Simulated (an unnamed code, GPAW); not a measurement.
# Energy-loss spectra of SnSeO (model structure) at finite momentum

What would EELS show for SnSeO (model structure) at finite q? The cell was made here by substitution or stacking, whether or not such a phase is known. The cell is first relaxed with the unnamed code.

Calculated with GPAW 26.7.0; DFT, revPBE, plane-wave PAW (GPAW data sets), scalar-relativistic, RPA, finite momentum transfer.

Most raw output is cut from this account.

**1. The structure**

The cell holds 3 atoms: 1 Sn, 1 Se and 1 O. Its edges and angles: a = 3.398 Å, b = 3.398 Å, c = 29.285 Å, α = 90.0°, β = 90.0°, γ = 120.0°. All S replaced by O in a single layer of SnSeS. Vacuum lies along c. The height across the vacuum is the one that the program set for its solve, not the one typed.

**2. Relaxation**

Spectra hang on bond lengths, so the cell is first brought to its minimum.

This step: DFT, revPBE, plane-wave PAW, default files, scalar-relativistic, relaxation (unnamed code).

The input, input.yaml:

```yaml
crystal:
  lattice:
    - [3.3976117298, 2.9e-09, 0.0]
    - [-1.6988058674, 2.9424180687, 0.0]
    - [0.0, 0.0, 19.0352208]
  atoms:
    - { symbol: Sn, position: [0.3333333333, 0.6666666667, 0.49653545] }
    - { symbol: Se, position: [0.0, 0.0, 0.57203853] }
    - { symbol: O, position: [0.6666666667, 0.3333333333, 0.42796147] }
  periodic: [true, true, false]
kpoints:
  mp_grid: { grid: [8, 8, 1] }
scf:
  occupations: { method: fermi_dirac, width: 0.05 }
hamiltonian:
  xc: revpbe
output:
  forces: true
  stress: true
relax:
  f_tol: 0.02
  max_steps: 50
  cell: {}
```

Started as:

```sh
> dft run input.yaml --threads 1 --pin off --max-ram 4096MiB --backend cpu --events-out ev --progress --plain --runs-dir out
```

The job ended after 50 s (1 thread of Arm Neoverse V1, shared host; peak memory 0.47 GiB).

With the open boundary the program solves in a cell lengthened to 29.3 Å along the normal; volumes below are of that cell.

Relaxation path:

| step | energy less that of the first step (eV) | largest force component (eV/Å) | volume (Å³) |
| --- | --- | --- | --- |
| 1 | 0.0000 | 7.2039 | 292.77 |
| 2 | -1.1238 | 0.4768 | 296.98 |
| 3 | -1.2326 | 0.4290 | 320.16 |
| 4 | -1.2420 | 0.1556 | 321.52 |
| 5 | -1.2431 | 0.0291 | 321.71 |
| 6 | -1.2432 | 0.0007 | 321.75 |
| 7* | -1.2578 | 0.0020 | 321.75 |
| 8 | -1.2577 | 0.0010 | 323.18 |
| 9* | -1.2581 | 0.0012 | 323.18 |

Relaxation steps marked * repeat the geometry before them on a plane-wave basis chosen anew for their cell, so energy and pressure can jump there.

Forces are held to the 6 operations that the run works with; a distortion that breaks them can't arise in this run.

| cell as run | before | after | change |
| --- | --- | --- | --- |
| a (Å) | 3.398 | 3.570 | +5.1 % |
| b (Å) | 3.398 | 3.570 | +5.1 % |

The atoms that moved most (Å, along periodic axes as changes of fractional coordinates times the final cell, across vacuum about the mean position):

| atom | dx | dy | dz | length |
| --- | --- | --- | --- | --- |
| Sn1 | 0.000 | 0.000 | -0.213 | 0.213 |
| O3 | 0.000 | 0.000 | 0.174 | 0.174 |
| Se2 | 0.000 | 0.000 | 0.039 | 0.039 |

The relaxed structure:

```cif
data_structure
_symmetry_space_group_name_H-M 'P 1'
_symmetry_Int_Tables_number 1
_cell_length_a 3.5697
_cell_length_b 3.5697
_cell_length_c 29.2851
_cell_angle_alpha 90.000
_cell_angle_beta 90.000
_cell_angle_gamma 120.000
_cell_volume 323.18
loop_
_atom_site_label
_atom_site_type_symbol
_atom_site_fract_x
_atom_site_fract_y
_atom_site_fract_z
_atom_site_occupancy
Sn1 Sn 0.33333 0.66667 0.31546 1
Se2 Se 0.00000 0.00000 0.37316 1
O3 O 0.66667 0.33333 0.28412 1
```

The relaxation ends with a largest force component of 0.0012 eV/Å.

**3. Ground state**

The self-consistent density comes first; it also tells whether there is a gap, which decides the occupations and the need for a Drude term.

This step: DFT, revPBE, plane-wave PAW (GPAW data sets), scalar-relativistic, ground state (GPAW 26.7.0).

The cell differs from the one that the last finished run ended in (c 29.285 → 19.035 Å).

The input, gs.py:

```python
from ase import Atoms
from ase.dft.bandgap import bandgap
from gpaw import GPAW, PW, FermiDirac

atoms = Atoms(['Sn', 'Se', 'O'],
              cell=[[3.569701255028, 0.000000003059, 0.000000000000],
                    [-1.784850630163, 3.091451969246, 0.000000000000],
                    [0.000000000000, 0.000000000000, 19.035220800000]],
              scaled_positions=[[0.333333333333, 0.666666666667, 0.479724673700],
                                [1.000000000000, 0.000000000000, 0.568494436200],
                                [0.666666666667, 0.333333333333, 0.431505563800]],
              pbc=[True, True, False])
atoms.calc = GPAW(mode=PW(500), xc='revPBE', kpts={'size': (7, 7, 1), 'gamma': True},
                  occupations=FermiDirac(0.05), maxiter=150, txt='gs.txt')
print('energy (eV)', atoms.get_potential_energy())
print('Fermi level (eV)', atoms.calc.get_fermi_level())
print('valence electrons', atoms.calc.get_number_of_electrons())
print('gap (eV)', bandgap(atoms.calc, output=None)[0])
print('direct gap (eV)', bandgap(atoms.calc, direct=True, output=None)[0])
atoms.calc.write('gs.gpw')
```

Started as:

```sh
> OMP_NUM_THREADS=1 python gs.py
```

Read-outs, printed or worked out from the files:

| Quantity | Value |
| --- | --- |
| energy | -13.41 eV |
| Fermi energy | -2.210 eV |
| electrons | 26 |

There are states at the Fermi level within the smearing, so the occupations stay smeared.

**4. Bands for the response**

At the fixed density, many empty bands are solved on the mesh of the response, since the spectrum sums over them.

This step: DFT, revPBE, plane-wave PAW (GPAW data sets), scalar-relativistic, bands at fixed density (GPAW 26.7.0).

The input, nscf.py:

```python
from ase.dft.bandgap import bandgap
from gpaw import GPAW, FermiDirac

calc = GPAW('gs.gpw').fixed_density(kpts={'size': (30, 30, 1), 'gamma': True}, nbands=55, convergence={'bands': 49},
                                    occupations=FermiDirac(0.05), txt='nscf.txt')
print('gap (eV)', bandgap(calc, output=None)[0])
print('direct gap (eV)', bandgap(calc, direct=True, output=None)[0])
print('top band over the Fermi level (eV)', min(calc.get_eigenvalues(kpt=k)[48] for k in range(len(calc.get_ibz_k_points()))) - calc.get_fermi_level())
calc.write('full.gpw', mode='all')
```

Started as:

```sh
> OMP_NUM_THREADS=1 python nscf.py
```

**5. Loss at finite momentum**

The inverse dielectric function at finite momentum is what electrons and inelastic X-rays measure.

This step: DFT, revPBE, plane-wave PAW (GPAW data sets), scalar-relativistic, RPA, finite momentum transfer (GPAW 26.7.0).

The input, eels.py:

```python
import numpy as np
from gpaw.response.df import DielectricFunction

df = DielectricFunction('full.gpw', frequencies={'type': 'nonlinear', 'domega0': 0.03, 'omega2': 8},
                        ecut=50,
                        eta=0.05,
                        nbands=49,
                        truncation='2D',
                        txt='df.txt')
for i, q_c in enumerate([[0.1000000000, 0.0000000000, 0.0000000000], [0.2666666667, 0.0000000000, 0.0000000000], [0.5000000000, 0.0000000000, 0.0000000000]]):
    df.get_eels_spectrum(xc='RPA', q_c=np.array(q_c), filename=f'eels_{i}.csv')
```

Started as:

```sh
> OMP_NUM_THREADS=1 python eels.py
```

Numbers from this step:

```
centre of weight of the strongest loss peak in the window : 12.14 eV
```

The loss function −Im 1/ε(q,E) has structure finer than the step of the table below, so its rows give means over 0.5 eV, whole bins alone (the curve runs from 0 to 18.9 eV). Peaks (eV: height): q = 0.20 Å⁻¹ 0.72: 0.234, 8.15: 0.588, 9.09: 0.676, 9.75: 0.737, 12.18: 0.907, 14.31: 0.800; q = 0.54 Å⁻¹ 3.22: 0.0838, 17.94: 0.479; q = 1.02 Å⁻¹ 3.85: 0.0570, 13.17: 0.206.

The momentum lies along (0.87, 0.50, 0.00); shown as far as the bands summed reach, 19 eV; for a sheet the height is as the program scales it. Table of loss function −Im 1/ε(q,E) by energy loss; means over each step:

| energy loss (eV) | q = 0.20 Å⁻¹ | q = 0.54 Å⁻¹ | q = 1.02 Å⁻¹ |
| --- | --- | --- | --- |
| 0.5 | 0.121 | 0.00491 | 5.2e-4 |
| 1.0 | 0.104 | 0.0107 | 0.00341 |
| 1.5 | 0.0343 | 0.0172 | 0.00242 |
| 2.0 | 0.0541 | 0.0119 | 0.00662 |
| 2.5 | 0.0581 | 0.0189 | 0.0107 |
| 3.0 | 0.0872 | 0.0537 | 0.0225 |
| 3.5 | 0.0556 | 0.0490 | 0.0379 |
| 4.0 | 0.0576 | 0.0227 | 0.0382 |
| 4.5 | 0.105 | 0.0381 | 0.0196 |
| 5.0 | 0.126 | 0.0330 | 0.0130 |
| 5.5 | 0.212 | 0.0406 | 0.0274 |
| 6.0 | 0.277 | 0.0761 | 0.0397 |
| 6.5 | 0.270 | 0.102 | 0.0392 |
| 7.0 | 0.381 | 0.131 | 0.0485 |
| 7.5 | 0.438 | 0.148 | 0.0566 |
| 8.0 | 0.514 | 0.158 | 0.0743 |
| 8.5 | 0.503 | 0.173 | 0.0879 |
| 9.0 | 0.629 | 0.209 | 0.102 |
| 9.5 | 0.647 | 0.209 | 0.100 |
| 10.0 | 0.695 | 0.202 | 0.118 |
| 10.5 | 0.611 | 0.200 | 0.118 |
| 11.0 | 0.754 | 0.252 | 0.119 |
| 11.5 | 0.844 | 0.261 | 0.115 |
| 12.0 | 0.842 | 0.299 | 0.145 |
| 12.5 | 0.837 | 0.353 | 0.179 |
| 13.0 | 0.702 | 0.355 | 0.194 |
| 13.5 | 0.733 | 0.398 | 0.198 |
| 14.0 | 0.705 | 0.385 | 0.191 |
| 14.5 | 0.729 | 0.413 | 0.190 |
| 15.0 | 0.635 | 0.428 | 0.190 |
| 15.5 | 0.558 | 0.436 | 0.179 |
| 16.0 | 0.507 | 0.439 | 0.180 |
| 16.5 | 0.402 | 0.448 | 0.184 |
| 17.0 | 0.352 | 0.442 | 0.192 |
| 17.5 | 0.363 | 0.442 | 0.200 |
| 18.0 | 0.341 | 0.470 | 0.210 |
| 18.5 | 0.313 | 0.444 | 0.231 |

**6. A changed input**

In this try the input is made faulty on purpose, to show what that does.

eels.py, as its differences from that of step 5:

```diff
@@ -9,3 +9,3 @@
                         txt='df.txt')
-for i, q_c in enumerate([[0.1000000000, 0.0000000000, 0.0000000000], [0.2666666667, 0.0000000000, 0.0000000000], [0.5000000000, 0.0000000000, 0.0000000000]]):
+for i, q_c in enumerate([[0.0137000000, 0.0000000000, 0.0000000000]]):
     df.get_eels_spectrum(xc='RPA', q_c=np.array(q_c), filename=f'eels_{i}.csv')
```

Started as:

```sh
> OMP_NUM_THREADS=1 python eels.py
```

The run ended with an error.

The program's message: “ValueError: Requested k-point is not on the grid. Please check that your q-points of interest are commensurate with the k-point grid.”

The fault put into the input: a momentum transfer that is no difference of mesh points.

The base run's input doesn't have this fault.

**7. What came out**

```json
{"centre of weight of the strongest loss peak in the window (loss at finite momentum, q = 0.20 per Å)": "12.1 eV"}
```

What this shows: At q = 0.20 Å⁻¹ the loss function has distinct maxima near 9.1 eV, 9.8 eV, 12.2 eV and 14.3 eV. Heights and fine structure depend on the k-mesh and the broadening typed. The window ends at 19 eV, and stronger loss can lie above it. 

[Machine, clock and banner lines and Python warnings are left out of the logs.]

[Logs are printed without paths, hosts, clocks, repeated set-up lines and the standing remarks that a program may print on its own settings, such as how far it seeks lower states.]

[Hosts, paths, dates, database ids (printed as entryN), source tags and the programs' standing remarks are cut or masked in the printed files.]
